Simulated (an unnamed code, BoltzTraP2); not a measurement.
# Band extrema and thermoelectric coefficients of Ba2NF, part 2 of 3

Aim: where do the bands of Ba2NF have their extrema, how heavy are electrons and holes, and what Seebeck coefficient follows?

unnamed code; DFT LDA, scalar-relativistic, plane waves, PAW.

So far, gap on the ground-state mesh (eV): step 2 (a first look on a coarse mesh) 0.920; step 3 (relaxing cell and atoms, k-mesh 9×9×9, smearing width 0.02 eV) 0.775. The relaxed cell has a = 3.905, c = 19.427 Å (conventional setting).

### Step 5. Tight relaxation

The runs that follow take small differences, which need a base closer to rest than an ordinary relaxation gives.

Contents of input.yaml:

```yaml
crystal:
  lattice:
    - [1.9527042535, 1.1273943264, 6.4756913185]
    - [-1.9527042535, 1.1273943264, 6.4756913185]
    - [0.0, -2.2547886528, 6.4756913185]
  atoms:
    - { symbol: Ba, position: [0.7567083396, 0.7567083396, 0.7567083396] }
    - { symbol: Ba, position: [0.2432916604, 0.2432916604, 0.2432916604] }
    - { symbol: "N", position: [0.5, 0.5, 0.5] }
    - { symbol: F, position: [1.0, 0.0, 0.0] }
kpoints:
  mp_grid: { grid: [9, 9, 9] }
hamiltonian:
  xc: lda
scf:
  occupations: { method: fixed }
output:
  forces: true
  stress: true
  eigenvalues: true
  write_density: true
  write_potential: true
  elf: true
  volumetric_format: npy
relax:
  adjacent_minimum: "off"
  f_tol: 0.001
  max_steps: 60
  cell: { stress_tol: 0.01 }
```

Started as:

```sh
$ dft run input.yaml --threads 2 --pin off --max-ram 5120MiB --backend cpu --events-out ev --progress --plain --runs-dir out
```

Numbers of over 12 decimals in the logs are rounded to 6 here.

Output:

```text
[...]
Crystal: 4 atoms, lattice volume = 85.536 Å³
Basis set: ecut = 420 eV, 1701 PW (Γ), FFT grids on a1−a2, a2, −a2+a3
Bands: 20, of which v1, the nominal top of the filled ones, is band 16 counted from 1 (15 counted from 0)
Symmetry: 12 space group operations
[...]
k-points: 85 of 729
[...]
SCF iter   1: F=—  HF=-12731.435522 eV  |F-HF|=—  |Δ(HF+E_count)|=         —  Δρ=1.29e-2  dr2=1.48e-1  ethr=1.77e-3  ⟨swp⟩=4.8  Hψ=8074  notcnv=0  defer=159
[...]
SCF iter   7: F=-12731.403291 eV  HF=-12731.403291 eV  |F-HF|=2.16e-8  |Δ(HF+E_count)|=   7.31e-8  Δρ=9.03e-6  dr2=9.38e-8  ethr=3.13e-10  ⟨swp⟩=9.8  Hψ=14899  notcnv=0
SCF 1 converged in 7 iterations: F = -12731.403291 eV  dr2 = 9.38e-8
[...]
relax step   1: F+E_penalty+E_count = -12731.40329141 eV  Δ(F+E_penalty+E_count) = +0.000e0 eV  max|allowed force component| = 6.294e-4 eV/Å  Δτ_max = 0.0000 Å  P = -0.013 GPa  Ω = 85.536 Å³  (7 SCF iters, dr2 threshold 1.00e-7 eV, accepted)
Crystal: 4 atoms, lattice volume = 85.483 Å³
[...]
SCF iter   6: F=-12731.403399 eV  HF=-12731.403399 eV  |F-HF|=3.64e-11  |Δ(HF+E_count)|=  3.46e-10  Δρ=4.44e-7  dr2=1.26e-10  ethr=1.46e-12  ⟨swp⟩=6.8  Hψ=11682  notcnv=0
SCF 2 converged in 6 iterations: F = -12731.403399 eV  dr2 = 1.26e-10
relax step   2: F+E_penalty+E_count = -12731.40339884 eV  Δ(F+E_penalty+E_count) = -1.074e-4 eV  max|allowed force component| = 4.012e-3 eV/Å  Δτ_max = 0.0006 Å  P = +0.021 GPa  Ω = 85.483 Å³  energy of the carried Pulay correction = +1.108e-4 eV  (6 SCF iters, dr2 threshold 4.66e-10 eV, rejected (line search))
Crystal: 4 atoms, lattice volume = 85.515 Å³
[...]
SCF iter   8: F=-12731.403337 eV  HF=-12731.403337 eV  |F-HF|=5.46e-12  |Δ(HF+E_count)|=  1.82e-12  Δρ=1.45e-8  dr2=2.02e-13  ethr=1.00e-12  ⟨swp⟩=6.1  Hψ=9164  notcnv=0
SCF 3 converged in 8 iterations: F = -12731.403337 eV  dr2 = 2.02e-13
relax step   3: F+E_penalty+E_count = -12731.40333728 eV  Δ(F+E_penalty+E_count) = -4.588e-5 eV  max|allowed force component| = 2.206e-3 eV/Å  Δτ_max = 0.0000 Å  P = +0.006 GPa  Ω = 85.515 Å³  energy of the carried Pulay correction = +4.548e-5 eV  (8 SCF iters, accepted)
[...]
relax step   4: F+E_penalty+E_count = -12731.40333030 eV  Δ(F+E_penalty+E_count) = +6.981e-6 eV  max|allowed force component| = 3.976e-4 eV/Å  Δτ_max = 0.0002 Å  P = -0.000 GPa  Ω = 85.518 Å³  energy of the carried Pulay correction = +3.810e-5 eV  (6 SCF iters, dr2 threshold 3.04e-10 eV, accepted)
[...]
SCF iter   7: F=-12731.403278 eV  HF=-12731.403278 eV  |F-HF|=9.09e-12  |Δ(HF+E_count)|=  5.46e-12  Δρ=1.58e-8  dr2=1.50e-13  ethr=1.00e-12  ⟨swp⟩=8.6  Hψ=10359  notcnv=0
SCF 5 converged in 7 iterations: F = -12731.403278 eV  dr2 = 1.50e-13
relax step   5: F+E_penalty+E_count = -12731.40327839 eV  Δ(F+E_penalty+E_count) = +5.191e-5 eV  max|allowed force component| = 4.034e-4 eV/Å  Δτ_max = 0.0000 Å  P = -0.001 GPa  Ω = 85.518 Å³  stress off target by 3.18e-3 GPa  SCF on the basis re-selected at this cell (its energy is not comparable with the rows above)  (7 SCF iters)
[...]
SCF converged after 7 iterations
Free energy (F): -12731.403278 eV
[...]
Internal energy: -12731.403278 eV  (E = F + TS)
E sigma→0 (E₀):  -12731.403278 eV
Fermi energy:    9.391639 eV
[...]
--- Forces (eV/Å), atoms counted from 1 ---
  atom   1  Ba     0.00000000     0.00000000     0.00040340
  atom   2  Ba     0.00000000    -0.00000000    -0.00040340
  atom   3  N      0.00000000     0.00000000     0.00000000
  atom   4  F      0.00000000    -0.00000000     0.00000000
  max |Σ_I F_I| component: 4.21e-30 eV/Å
--- Stress (GPa, compression-positive) ---
       -0.000264       0.000000      -0.000000
        0.000000      -0.000264       0.000000
       -0.000000      -0.000000      -0.003177
  P = ⅓ Tr σ = -0.0012 GPa (-0.012 kbar)
--- Band table (eV; the first three rows and the last of 85) ---
  k-point 0: bands = [... 12 lower, 3.8815, 8.1459, 8.8595, 8.8595, 11.2934, 12.7667, 12.9386, 12.9386]
  k-point 1: bands = [... 12 lower, 3.9158, 8.2832, 8.7245, 8.9030, 11.7269, 12.4655, 13.0090, 13.2090]
  k-point 2: bands = [... 12 lower, 3.9276, 8.4980, 8.8670, 9.0028, 11.8546, 12.3222, 13.2082, 13.5743]
  k-point 84: bands = [... 12 lower, 3.8983, 8.1904, 8.8442, 8.8513, 11.8317, 12.1821, 13.0813, 13.7204]
--- Relaxed structure (4 steps of the walk, 3 accepted, 1 SCFs on fresh bases) ---
[...]
cell:  # Å, volume = 85.5180 Å³
    - [1.952564, 1.127313, 6.475249]
    - [-1.952564, 1.127313, 6.475249]
    - [0, -2.254627, 6.475249]
  atoms:
    - { symbol: Ba, position: [0.756701, 0.756701, 0.756701] }
    - { symbol: Ba, position: [0.243299, 0.243299, 0.243299] }
    - { symbol: N, position: [0.5, 0.5, 0.5] }
    - { symbol: F, position: [1.0, -1.1102230246251565e-16, -5.551115123125783e-17] }
```

The job ended after 19 s (2 threads of Arm Neoverse V2, shared host; peak memory 0.43 GiB).

Little changed from the start: no atom moved by 0.005 Å and no cell edge by 0.1 %.

Numbers from this step:

- pressure: -0.001235 GPa
- gap on the ground-state mesh: 0.7743 eV
- direct gap on the ground-state mesh: 0.8122 eV

ELF in the ac plane of the conventional cell at fractional y = 0.333, with atoms of Ba and N and F within 0.2 Å of it. It is the smooth field of the valence electrons, not physical close to the nuclei.

Values, 24 rows by 14 columns, each cell a mean:
```
0.09 0.13 0.14 0.13 0.10 0.06 0.03 0.02 0.02 0.02 0.02 0.02 0.03 0.05
0.38 0.52 0.57 0.54 0.42 0.24 0.10 0.07 0.10 0.13 0.11 0.07 0.08 0.18
0.33 0.51 0.59 0.54 0.38 0.23 0.23 0.39 0.55 0.62 0.59 0.43 0.25 0.19
0.21 0.12 0.11 0.11 0.20 0.41 0.65 0.77 0.66 0.51 0.62 0.77 0.71 0.48
0.21 0.16 0.17 0.16 0.18 0.34 0.58 0.75 0.72 0.63 0.69 0.75 0.63 0.41
0.41 0.59 0.68 0.63 0.45 0.24 0.16 0.28 0.44 0.52 0.47 0.32 0.20 0.21
0.30 0.41 0.45 0.43 0.33 0.18 0.08 0.04 0.06 0.08 0.07 0.05 0.07 0.15
0.10 0.14 0.17 0.15 0.11 0.06 0.03 0.03 0.03 0.04 0.03 0.02 0.03 0.05
0.09 0.14 0.19 0.17 0.11 0.12 0.25 0.43 0.54 0.58 0.56 0.45 0.30 0.14
0.26 0.07 0.04 0.05 0.21 0.55 0.80 0.78 0.55 0.41 0.50 0.74 0.82 0.65
0.25 0.16 0.18 0.15 0.20 0.47 0.75 0.74 0.49 0.35 0.42 0.69 0.77 0.57
0.31 0.46 0.54 0.49 0.33 0.21 0.23 0.38 0.51 0.56 0.53 0.42 0.27 0.21
0.23 0.27 0.29 0.28 0.24 0.18 0.12 0.07 0.05 0.05 0.05 0.07 0.11 0.17
0.37 0.47 0.51 0.49 0.40 0.26 0.12 0.04 0.03 0.02 0.02 0.04 0.09 0.20
0.31 0.46 0.54 0.49 0.35 0.19 0.12 0.18 0.29 0.35 0.32 0.20 0.11 0.14
0.07 0.06 0.08 0.07 0.07 0.20 0.48 0.72 0.73 0.67 0.72 0.74 0.56 0.26
0.09 0.11 0.14 0.12 0.08 0.15 0.39 0.65 0.72 0.70 0.72 0.67 0.47 0.21
0.39 0.54 0.61 0.57 0.43 0.23 0.09 0.10 0.17 0.22 0.19 0.12 0.10 0.19
0.31 0.39 0.43 0.41 0.33 0.21 0.10 0.05 0.03 0.02 0.03 0.04 0.09 0.18
0.27 0.33 0.34 0.33 0.28 0.21 0.13 0.09 0.08 0.08 0.07 0.08 0.11 0.18
0.25 0.40 0.50 0.44 0.29 0.23 0.33 0.53 0.64 0.68 0.66 0.56 0.38 0.22
0.27 0.12 0.12 0.12 0.23 0.55 0.79 0.72 0.37 0.20 0.30 0.66 0.81 0.65
0.21 0.07 0.04 0.05 0.16 0.46 0.74 0.80 0.68 0.58 0.63 0.78 0.77 0.56
0.12 0.19 0.24 0.20 0.12 0.08 0.14 0.28 0.38 0.43 0.40 0.30 0.18 0.10
```
Columns run along a (3.9 Å), rows up along c (19.4 Å), edges of the conventional cell, whose origin can differ from the input's. Atoms in or near the plane, at fractional coordinates: Ba at (0.67, 0.09), Ba at (0.67, 0.58), N at (0.67, 0.83), F at (0.67, 0.33).

Electrostatic potential energy in the ac plane of the conventional cell at fractional y = 0.333, with atoms of Ba and N and F within 0.2 Å of it. With pseudopotentials it is smooth inside the atoms' cores, unlike the true potential.

Ten even steps from '0' (-32 eV) to '9' (13 eV), each cell a mean:
```
99999999999999
87778899999998
87778899999999
99999996212599
99899997434799
87677899999998
88788899999998
99999999999999
99999987767789
89998742000146
89998741000136
99999987666789
99999999999999
87778899999998
88788899999999
99999996212599
99999997434699
87778899999998
87778899999998
99999999999999
99999986545678
89998731000036
89998753111257
99999998888889
```
Columns run along a (3.9 Å; values clipped at the 3rd and 97th percentile), rows up along c (19.4 Å), edges of the conventional cell, whose origin can differ from the input's. Atoms in or near the plane, at fractional coordinates: Ba at (0.67, 0.09), Ba at (0.67, 0.58), N at (0.67, 0.83), F at (0.67, 0.33).

Valence density in the ac plane of the conventional cell at fractional y = 0.333, with atoms of Ba and N and F within 0.2 Å of it. It is the smooth field of the valence electrons, not physical close to the nuclei.

Ten steps, logarithmic in the rise over the least value, from '0' (0.02 × 1e0 e/Å³) to '9' (7.48 × 1e0 e/Å³), each cell a mean:
```
11221000000000
23332210000011
23333222333222
21112246777643
22222235677542
33433222222222
23332110000001
11211000000000
11111123333321
21001356555654
21112356555654
22222223444322
22332110000011
33433210000012
22322112232211
10001136999742
11111135898632
23332211111111
23333210000012
22322111000111
22222234555432
21112356545654
11001345555553
11111112222211
```
Columns run along a (3.9 Å), rows up along c (19.4 Å), edges of the conventional cell, whose origin can differ from the input's. Atoms in or near the plane, at fractional coordinates: Ba at (0.67, 0.09), Ba at (0.67, 0.58), N at (0.67, 0.83), F at (0.67, 0.33).

### Step 6. Band mesh and path

Transport needs the bands over the whole zone. They are solved at fixed density on 18×18×18 points, with empty bands.

Contents of input.yaml:

```yaml
crystal:
  lattice:
    - [1.9525639864, 1.1273133432, 6.4752487995]
    - [-1.9525639864, 1.1273133432, 6.4752487995]
    - [0.0, -2.2546266864, 6.4752487995]
  atoms:
    - { symbol: Ba, position: [0.756701176, 0.756701176, 0.756701176] }
    - { symbol: Ba, position: [0.243298824, 0.243298824, 0.243298824] }
    - { symbol: "N", position: [0.5, 0.5, 0.5] }
    - { symbol: F, position: [1.0, 0.0, 0.0] }
kpoints:
  mp_grid: { grid: [9, 9, 9] }
  band_path:
    path:
      - [[0.0, 0.0, 0.0], [0.5, 0.5, 0.5], [0.81312711, 0.18687289, 0.5]]
      - [[0.5, -0.18687289, 0.18687289], [0.5, 0.0, 0.0], [0.0, 0.0, 0.0], [0.34343644, -0.34343644, 0.0]]
      - [[0.65656356, 0.0, 0.34343644], [0.5, 0.0, 0.5], [0.0, 0.0, 0.0]]
    npoints: 8
hamiltonian:
  xc: lda
scf:
  occupations: { method: gaussian, width: 0.01 }
  n_extra_bands: 10
output:
  eigenvalues: true
  boltztrap: { nscf_kmesh: [18, 18, 18] }
checkpoint:
  read: start.run
  write: ck
  compress: false
  write_wavefunctions: false
  write_every: 100000
```

Output:

```text
Warning: checkpoint.read: basis.fft_grid_basis: the saved state records [[1, -1, 0], [0, 1, 0], [0, -1, 1]]; without it this run's FFT boxes would lie on [[1, 0, -1], [0, 1, -1], [0, 0, 1]]; this run lays them on the saved basis, on which the saved density and orbitals are stored
[...]
Crystal: 4 atoms, lattice volume = 85.518 Å³
Basis set: ecut = 420 eV, 1701 PW (Γ), FFT grids on a1−a2, a2, −a2+a3
Bands: 26, of which v1, the nominal top of the filled ones, is band 16 counted from 1 (15 counted from 0)
Symmetry: 12 space group operations
[...]
k-points: 85 of 729
[...]
Stability of the state it starts from, as read at its close in the unpolarized treatment: not read negative (Ritz values of 1 − χ₀K, real part plus size of imaginary part, from 1.1 to 3.1, by its mixing steps under the symmetry group of the SCF that read it)
[...]
SCF iter   7: F=-12731.403278 eV  HF=-12731.403278 eV  |F-HF|=2.91e-11  |Δ(HF+E_count)|=  1.82e-12  Δρ=2.39e-7  dr2=3.39e-11  ethr=1.00e-12  ⟨swp⟩=1.1  Hψ=4792  notcnv=0
SCF 1 converged in 7 iterations: F = -12731.403278 eV  dr2 = 3.39e-11
[...]
NSCF: frozen V_eff on 59 k-points
[...]
SCF converged after 7 iterations
Free energy (F): -12731.403278 eV
[...]
Internal energy: -12731.403278 eV  (E = F + TS)
E sigma→0 (E₀):  -12731.403278 eV
Fermi energy:    9.778807 eV
[...]
--- Band table (eV; the first three rows and the last of 85) ---
  k-point 0: bands = [... 12 lower, 3.8815, 8.1459, 8.8595, 8.8595, 11.2934, 12.7667, 12.9386, 12.9386, ... 6 higher]
  k-point 1: bands = [... 12 lower, 3.9158, 8.2832, 8.7245, 8.9030, 11.7269, 12.4655, 13.0090, 13.2090, ... 6 higher]
  k-point 2: bands = [... 12 lower, 3.9276, 8.4980, 8.8670, 9.0028, 11.8546, 12.3222, 13.2082, 13.5743, ... 6 higher]
  k-point 84: bands = [... 12 lower, 3.8983, 8.1904, 8.8442, 8.8513, 11.8317, 12.1821, 13.0813, 13.7204, ... 6 higher]
```

Run time: 22 s. Hardware: 2 threads; peak memory 0.76 GiB.

Electronic bands along the path, in eV, zero at the Fermi level of the run; v1 is the highest filled band, c1 the lowest empty one:

| point | v3 | v2 | v1 | c1 | c2 | c3 | c4 |
| --- | --- | --- | --- | --- | --- | --- | --- |
| Γ | -1.63 | -0.92 | -0.92 | 1.51 | 2.99 | 3.16 | 3.16 |
| halfway | -1.73 | -0.96 | -0.96 | 1.95 | 2.70 | 3.40 | 3.40 |
| T | -1.82 | -1.00 | -1.00 | 2.36 | 2.51 | 3.69 | 3.83 |
| halfway | -1.11 | -0.80 | -0.71 | 1.55 | 1.86 | 3.36 | 4.34 |
| H2 | -0.82 | -0.64 | -0.49 | 2.15 | 2.58 | 3.70 | 4.03 |
| jump to H0 | -0.82 | -0.64 | -0.49 | 2.15 | 2.58 | 3.70 | 4.03 |
| halfway | -0.83 | -0.59 | -0.51 | 2.17 | 2.67 | 3.21 | 3.98 |
| L | -1.23 | -0.63 | -0.44 | 1.49 | 2.37 | 3.77 | 4.62 |
| halfway | -1.26 | -0.80 | -0.75 | 1.96 | 2.60 | 3.45 | 3.81 |
| Γ | -1.63 | -0.92 | -0.92 | 1.51 | 2.99 | 3.16 | 3.16 |
| halfway | -0.98 | -0.97 | -0.63 | 2.31 | 2.68 | 3.19 | 3.68 |
| S0 | -0.78 | -0.66 | -0.46 | 2.16 | 2.89 | 3.33 | 4.01 |
| jump to S2 | -0.78 | -0.66 | -0.46 | 2.16 | 2.89 | 3.33 | 4.01 |
| halfway | -1.02 | -0.74 | -0.40 | 0.89 | 3.22 | 3.99 | 4.89 |
| F | -1.21 | -0.60 | -0.38 | 0.34 | 3.43 | 4.00 | 5.34 |
| halfway | -1.41 | -0.84 | -0.80 | 1.70 | 2.91 | 3.48 | 4.07 |
| Γ | -1.63 | -0.92 | -0.92 | 1.51 | 2.99 | 3.16 | 3.16 |

On this path the gap is direct, 0.72 eV, with the valence top at F and the conduction bottom at F.

### Step 7. Curvature at the band edges

The curvature is taken from levels at small steps around each extremum, in 13 directions and at two step lengths.

input.yaml, the sections that differ from step 6:

```yaml
kpoints:
  mp_grid: { grid: [9, 9, 9] }
output:
  eigenvalues: true
  eigenstates:
    kpoints:
      - [0.0, -0.5, -0.5]
      - [0.002486082, -0.502486082, -0.5]
      - [0.00143534, -0.49856466, -0.50287068]
      - [0.008244543, -0.491755457, -0.491755457]
      - [0.002772864, -0.500742987, -0.502029877]
      - [0.000742987, -0.502772864, -0.497970123]
      - [0.007587697, -0.495928153, -0.494170228]
      - [-0.004071847, -0.507587697, -0.505829772]
      [... 98 more points cut here ...]
# crystal, hamiltonian, scf, checkpoint: as in step 6
```

Output:

```text
[...]
Crystal: 4 atoms, lattice volume = 85.518 Å³
Basis set: ecut = 420 eV, 1701 PW (Γ), FFT grids on a1−a2, a2, −a2+a3
Bands: 26, of which v1, the nominal top of the filled ones, is band 16 counted from 1 (15 counted from 0)
Symmetry: 12 space group operations
[...]
k-points: 85 of 729
[...]
SCF iter   7: F=-12731.403278 eV  HF=-12731.403278 eV  |F-HF|=2.91e-11  |Δ(HF+E_count)|=  1.82e-12  Δρ=2.39e-7  dr2=3.39e-11  ethr=1.00e-12  ⟨swp⟩=1.1  Hψ=4792  notcnv=0
SCF 1 converged in 7 iterations: F = -12731.403278 eV  dr2 = 3.39e-11
[...]
SCF converged after 7 iterations
Free energy (F): -12731.403278 eV
[...]
Internal energy: -12731.403278 eV  (E = F + TS)
E sigma→0 (E₀):  -12731.403278 eV
Fermi energy:    9.778807 eV
[...]
--- Band table (eV; the first three rows and the last of 85) ---
  k-point 0: bands = [... 12 lower, 3.8815, 8.1459, 8.8595, 8.8595, 11.2934, 12.7667, 12.9386, 12.9386, ... 6 higher]
  k-point 1: bands = [... 12 lower, 3.9158, 8.2832, 8.7245, 8.9030, 11.7269, 12.4655, 13.0090, 13.2090, ... 6 higher]
  k-point 2: bands = [... 12 lower, 3.9276, 8.4980, 8.8670, 9.0028, 11.8546, 12.3222, 13.2082, 13.5743, ... 6 higher]
  k-point 84: bands = [... 12 lower, 3.8983, 8.1904, 8.8442, 8.8513, 11.8317, 12.1821, 13.0813, 13.7204, ... 6 higher]
```

Run time: 8.3 s. Hardware: 2 threads; peak memory 0.43 GiB.

Numbers from this step:

* gap: 0.7174 eV
* least direct gap at the extrema: 0.7174 eV

Principal masses from central differences at 0.008 and 0.03 1/Å; none where several bands meet, where no mass tensor could be fitted or where the gap at the point is too small for a parabola. Band extrema:

| band | point | k1 | k2 | k3 | valleys in the zone | degeneracy | E - E_VBM (eV) | direct gap there (eV) | m1 (m_e) | m2 (m_e) | m3 (m_e) | DOS mass of one valley (m_e) | conductivity mass (m_e) | non-parabolicity (1/eV) |
| --- | --- | --- | --- | --- | --- | --- | --- | --- | --- | --- | --- | --- | --- | --- |
| conduction | F | 0 | -0.5 | -0.5 | 3 | 1 | 0.7174 | 0.7174 | 0.407 | 0.409 | 1.22 | 0.587 | 0.524 | - |
| valence | F | 0 | -0.5 | -0.5 | 3 | 1 | 0 | 0.7174 | 1.18 | 3.89 | 18.8 | 4.41 | 2.58 | - |

Cartesian directions of the cell. Directional masses, by row:

| band | point | branch from the edge | offset from the edge (eV) | m along 100 (m_e) | m along 010 (m_e) | m along 001 (m_e) | m along 110 (m_e) | m along 101 (m_e) | m along 011 (m_e) | m along 111 (m_e) |
| --- | --- | --- | --- | --- | --- | --- | --- | --- | --- | --- |
| conduction | F | 1 | 0 | 0.617 | 0.459 | 0.521 | 0.705 | 0.896 | 0.598 | 1.11 |
| valence | F | 1 | 0 | 1.71 | 4.32 | 2.89 | 1.4 | 1.55 | 2.54 | 1.28 |

The band alignment (eV, zero at the valence-band maximum):

|  | energy (eV) |
| --- | --- |
| conduction F | 0.72 |
| valence F | 0.00 |

The refined gap is 0.717 eV, 57 meV under the value on the ground-state mesh, which misses an extremum. Spin–orbit coupling is left out, and with these heavy atoms it can move the edges and change the masses.

(Continued in part 3 of 3.)

[Launcher and loader lines and one remark on files are left out of these logs.]

[Logs are printed without paths, hosts, clocks, repeated set-up lines and the standing remarks that a program may print on its own settings, such as how far it seeks lower states.]

[Hosts, paths, dates, database ids (printed as entryN), source tags and the programs' standing remarks are cut or masked in the printed files.]
